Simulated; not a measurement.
# The (111) face of bcc Be (18-atom slab): surface electronic structure, part 3 of 3

Aim: the bands that angle-resolved photoemission would see on the (111) face of bcc Be (18-atom slab), and the vacuum level.

DFT, PBEsol, plane-wave PAW, default files, scalar-relativistic.

So far, work function, upper face (eV): step 2 (relaxing the atoms) 3.97.

## (3) Layer-resolved bands, DOS and potential (continued)

Regions along c: top from 16.8 to 23.3 Å, middle from 11.9 to 14.4 Å.

States with weight above 0.08 nearest the zero at K of the zone, within the window kept, -7.9 to 2.7 eV (levels that the program groups as degenerate share a row):

```tsv
E (eV)	weight, total	weight, top	weight, middle
-6.02	1.00	0.31	0.24
-5.28	2.00	0.58	0.24
-5.17	1.00	0.32	0.05
-4.20	2.00	0.31	0.52
-4.20	1.00	0.14	0.28
-2.50	2.00	0.64	0.18
-1.23	1.00	0.41	0.04
-1.01	1.00	0.42	0.03
1.50	2.00	0.77	0.16
2.27	2.00	0.51	0.40
```

States with weight above 0.08 nearest the zero at Γ of the zone, within the window kept, -7.9 to 2.7 eV (levels that the program groups as degenerate share a row):

```tsv
E (eV)	weight, total	weight, top	weight, middle
-1.16	1.00	0.28	0.12
-0.66	2.00	0.09	0.89
-0.57	2.00	0.07	0.93
0.14	2.00	0.35	0.16
0.33	2.00	0.38	0.11
0.63	1.00	0.31	0.14
1.07	2.00	0.61	0.37
1.21	2.00	0.70	0.34
2.04	2.00	0.61	0.29
2.10	2.00	0.64	0.14
```

States with weight above 0.08 nearest the zero at M of the zone, within the window kept, -7.9 to 2.7 eV (levels that the program groups as degenerate share a row):

```tsv
E (eV)	weight, total	weight, top	weight, middle
-1.84	1.00	0.31	0.12
-1.71	1.00	0.31	0.10
-0.52	1.00	0.26	0.16
-0.14	1.00	0.19	0.21
0.43	1.00	0.32	0.19
0.82	1.00	0.23	0.14
0.90	1.00	0.05	0.49
1.60	1.00	0.28	0.05
1.69	1.00	0.36	0.02
1.97	1.00	0.21	0.25
```

The largest force component on a free atom is 0.018 eV/Å, so the atoms are at rest for these settings too. At the Fermi level the DOS is 3.01 states/eV a cell.

## (4) Density and potential on the grid

The density, the localisation function and the potential are written on the grid, to look at the bonding.

File input.yaml:

```yaml
crystal:
  lattice:
    - [3.5443612892, 0.0, 0.0]
    - [1.7721806446, 3.0695069167, 0.0]
    - [0.0, 0.0, 26.2993252155]
  atoms:
    - { symbol: Be, position: [0.0, 0.0, 0.7297691656] }
    - { symbol: Be, position: [0.3333333333, 0.3333333333, 0.7021744449] }
    - { symbol: Be, position: [0.6666666667, 0.6666666667, 0.6910818003] }
    - { symbol: Be, position: [0.0, 0.0, 0.6525889353] }
    - { symbol: Be, position: [0.3333333333, 0.3333333333, 0.6211087871] }
    - { symbol: Be, position: [0.6666666667, 0.6666666667, 0.5965656166] }
    - { symbol: Be, position: [0.0, 0.0, 0.568774551] }
    - { symbol: Be, position: [0.3333333333, 0.3333333333, 0.541264731] }
    - { symbol: Be, position: [0.6666666667, 0.6666666667, 0.51375491] }
    - { symbol: Be, position: [0.0, 0.0, 0.48624509] }
    - { symbol: Be, position: [0.3333333333, 0.3333333333, 0.458735269] }
    - { symbol: Be, position: [0.6666666667, 0.6666666667, 0.431225449] }
    - { symbol: Be, position: [0.0, 0.0, 0.4034343834] }
    - { symbol: Be, position: [0.3333333333, 0.3333333333, 0.3788912129] }
    - { symbol: Be, position: [0.6666666667, 0.6666666667, 0.3474110647] }
    - { symbol: Be, position: [0.0, 0.0, 0.3089181997] }
    - { symbol: Be, position: [0.3333333333, 0.3333333333, 0.2978255551] }
    - { symbol: Be, position: [0.6666666667, 0.6666666667, 0.2702308344] }
kpoints:
  mp_grid: { grid: [12, 12, 1] }
scf:
  occupations: { method: fermi_dirac, width: 0.05 }
  n_extra_bands: 14
hamiltonian:
  xc: pbesol
  pseudopotentials: { kind: paw }
output:
  forces: true
  write_density: true
  write_potential: true
  elf: true
  volumetric_format: npy
```

Command:

```bash
$ dft run input.yaml --threads 2 --pin off --max-ram 4096MiB --backend cpu --events-out ev --progress --plain --runs-dir out
```

Numbers of over 12 decimals in the logs are rounded to 6 here.

What it wrote:

```text
[...]
Crystal: 18 atoms, lattice volume = 286.122 Å³
Basis set: ecut = 420 eV, 5541 PW (Γ), exchange–correlation on 48×48×360 points (8 copies of the dense FFT grid, shifted against one another)
Bands: 32, of which v1, the nominal top of the filled ones, is band 18 counted from 1 (17 counted from 0)
Symmetry: 12 space group operations
[...]
k-points: 19 of 144
[...]
SCF iter   1: F=—  HF=-1621.718077 eV  |F-HF|=—  |Δ(HF+E_count)|=         —  Δρ=2.69e-3  dr2=1.06e-1  ethr=1.77e-3  ⟨swp⟩=12.9  Hψ=5643  notcnv=0  defer=51
[...]
SCF iter   6: F=-1621.703113 eV  HF=-1621.703113 eV  |F-HF|=1.26e-7  |Δ(HF+E_count)|=   1.14e-6  Δρ=3.39e-6  dr2=5.67e-8  ethr=2.78e-10  ⟨swp⟩=24.3  Hψ=6707  notcnv=0
SCF 1 converged in 6 iterations: F = -1621.703113 eV  dr2 = 5.67e-8
[...]
SCF converged after 6 iterations
Free energy (F): -1621.703113 eV
[...]
Internal energy: -1621.677042 eV  (E = F + TS)
E sigma→0 (E₀):  -1621.690077 eV
Entropy (-TS):   -0.026071 eV (-1.448 meV/atom)
Fermi energy:    2.113059 eV
[...]
--- Forces (eV/Å), atoms counted from 1 ---
  atom   1  Be     0.00000000    -0.00000000    -0.01253484
  atom   2  Be     0.00000000    -0.00000000     0.01416790
  atom   3  Be    -0.00000000    -0.00000000    -0.00107294
  atom   4  Be    -0.00000000    -0.00000000     0.00792162
  atom   5  Be     0.00000000    -0.00000000     0.01842652
  atom   6  Be     0.00000000    -0.00000000     0.00510873
  atom   7  Be     0.00000000    -0.00000000     0.39924726
  atom   8  Be    -0.00000000    -0.00000000    -0.18552789
  atom   9  Be    -0.00000000     0.00000000    -0.11669625
  atom  10  Be     0.00000000    -0.00000000     0.11669625
  atom  11  Be     0.00000000     0.00000000     0.18552789
  atom  12  Be    -0.00000000     0.00000000    -0.39924726
  atom  13  Be     0.00000000     0.00000000    -0.00510873
  atom  14  Be     0.00000000     0.00000000    -0.01842652
  atom  15  Be    -0.00000000     0.00000000    -0.00792162
  atom  16  Be     0.00000000     0.00000000     0.00107294
  atom  17  Be    -0.00000000     0.00000000    -0.01416790
  atom  18  Be     0.00000000     0.00000000     0.01253484
  max |Σ_I F_I| component: 4.39e-17 eV/Å
--- Band table (eV; the first three rows and the last of 19) ---
  k-point 0: bands = [... 14 lower, 2.2478, 2.4465, 2.4465, 2.7455, 3.1859, 3.1859, 3.3261, 3.3261, ... 10 higher]
  k-point 1: bands = [... 14 lower, 2.0824, 2.5104, 2.5431, 2.8742, 3.0407, 3.1250, 3.3912, 3.7388, ... 10 higher]
  k-point 2: bands = [... 14 lower, 1.1396, 1.5582, 2.0902, 2.8049, 3.0873, 3.2983, 3.6090, 3.7333, ... 10 higher]
  k-point 18: bands = [... 14 lower, -2.0831, -0.3882, -0.3882, 0.8881, 1.0983, 3.6161, 3.6161, 4.3778, ... 10 higher]
```

Run time: 11 s. Hardware: 2 threads of Arm Neoverse V1, shared host; peak memory 0.57 GiB; 21 s of CPU time.

Electrostatic potential energy in the ca plane at fractional y = 0.000, with atoms of Be within 0.2 Å of it. With pseudopotentials it is smooth inside the atoms' cores, unlike the true potential.

Values in eV, 5 rows by 16 columns, each cell a mean:
```
-15   0 -23  -3 -21  -7 -16 -11 -10 -17  -9 -19   3   6   6   6
  1   1   0   1   0   1   0   0   1   1   1   3   5   6   6   6
  1   0   1  -1   1  -1   0   0   0   2   0   5   6   6   6   6
 -1   2  -3   1  -2   0  -2  -1   0  -1   0   0   5   6   6   6
-21  -2 -32  -6 -28 -11 -23 -16 -15 -24 -14 -26   2   6   6   6
```
Columns run along c (16.0 Å, from fractional 0.31 to 0.92 of the cell; values clipped at the 3rd and 97th percentile), rows up along a (3.5 Å). Atoms in or near the plane, at fractional coordinates: Be at (0.73, 0.00), Be at (0.65, 0.00), Be at (0.57, 0.00), Be at (0.49, 0.00), Be at (0.40, 0.00).

ELF in the ca plane at fractional y = 0.000, with atoms of Be within 0.2 Å of it. It is the smooth field of the valence electrons, not physical close to the nuclei.

Ten even steps from '0' (0.00) to '9' (0.76), each cell a mean:
```
01355300367300377300377300366200121100000000
55567655677644677644688644688865542100000000
87777888878877888777888777889999753100000000
88777888877788777788888777789998753100000000
88878888877778777778888777789998752100000000
88777888877788887788888777789999753100000000
77667777778777788767788766789998753100000000
23456522477522477522577521477522232100000000
00355100267200267200267200165100011100000000
```
Columns run along c (16.0 Å, from fractional 0.31 to 0.92 of the cell), rows up along a (3.5 Å). Atoms in or near the plane, at fractional coordinates: Be at (0.73, 0.00), Be at (0.65, 0.00), Be at (0.57, 0.00), Be at (0.49, 0.00), Be at (0.40, 0.00).

Valence density in the ca plane at fractional y = 0.000, with atoms of Be within 0.2 Å of it. It is the smooth field of the valence electrons, not physical close to the nuclei.

Ten even steps from '0' (0.00 e/Å³) to '9' (0.31 e/Å³), each cell a mean:
```
55556755788855888855888755899753210000000000
87667888888888888888888878899985310000000000
98777888888888888888888777899975210000000000
98888888888888888888888777799964210000000000
98888888888888888888898777799964210000000000
98777888888888888888888777899974210000000000
97667888888888888888888777899985310000000000
76666777888877888877888877899975310000000000
25556633788733788733788743799622210000000000
```
Columns run along c (16.0 Å, from fractional 0.31 to 0.92 of the cell), rows up along a (3.5 Å). Atoms in or near the plane, at fractional coordinates: Be at (0.73, 0.00), Be at (0.65, 0.00), Be at (0.57, 0.00), Be at (0.49, 0.00), Be at (0.40, 0.00).

## (5) Results

* work function: 3.97 eV
* states held at the top: -1.01 eV at K (42 % on each face); -1.23 eV at K (41 % on each face); 1.69 eV at M (36 % on each face)

In words: The Fermi level of the (111) face of bcc Be (18-atom slab) lies 3.97 eV below the vacuum. 3 levels of weight over 0.3 between −3.0 and 2.7 eV at the labelled points keep to the outer layers (over 36 % in the top region, under 6 % in the middle), as surface states do; of these the nearest to the zero is at -1.01 eV (K). At 21.2 eV the valence spectrum has its highest listed peaks within 10.8 eV at 0.5 eV (Be 2p*), 2.6 eV (Be 2p*), 4.8 eV (Be 2s), 5.6 eV (Be 2s) and 6.7 eV (Be 2s). At 1486.7 eV the valence spectrum has its highest listed peaks within 12.9 eV at 2.8 eV (Be 2s), 4.9 eV (Be 2s), 5.8 eV (Be 2s), 6.8 eV (Be 2s) and 7.5 eV (Be 2s). The shell named is the one with most of the intensity, cross sections included, not always the one with most states there. The structure comes from a computed Materials Project entry, not from a measurement. The slab's own atoms span 12.1 Å, so bulk bands appear as a few quantum-well levels, and states of the two faces can mix.

[Logs are printed without paths, hosts, clocks, repeated set-up lines and the standing remarks that a program may print on its own settings, such as how far it seeks lower states.]

[Hosts, paths, dates, database ids (printed as entryN), source tags and the programs' standing remarks are cut or masked in the printed files.]

[Maps of the electrostatic potential energy from the program leave out the sawtooth potential of an applied field or a dipole correction, so their vacuum need not be flat; work functions include it.]
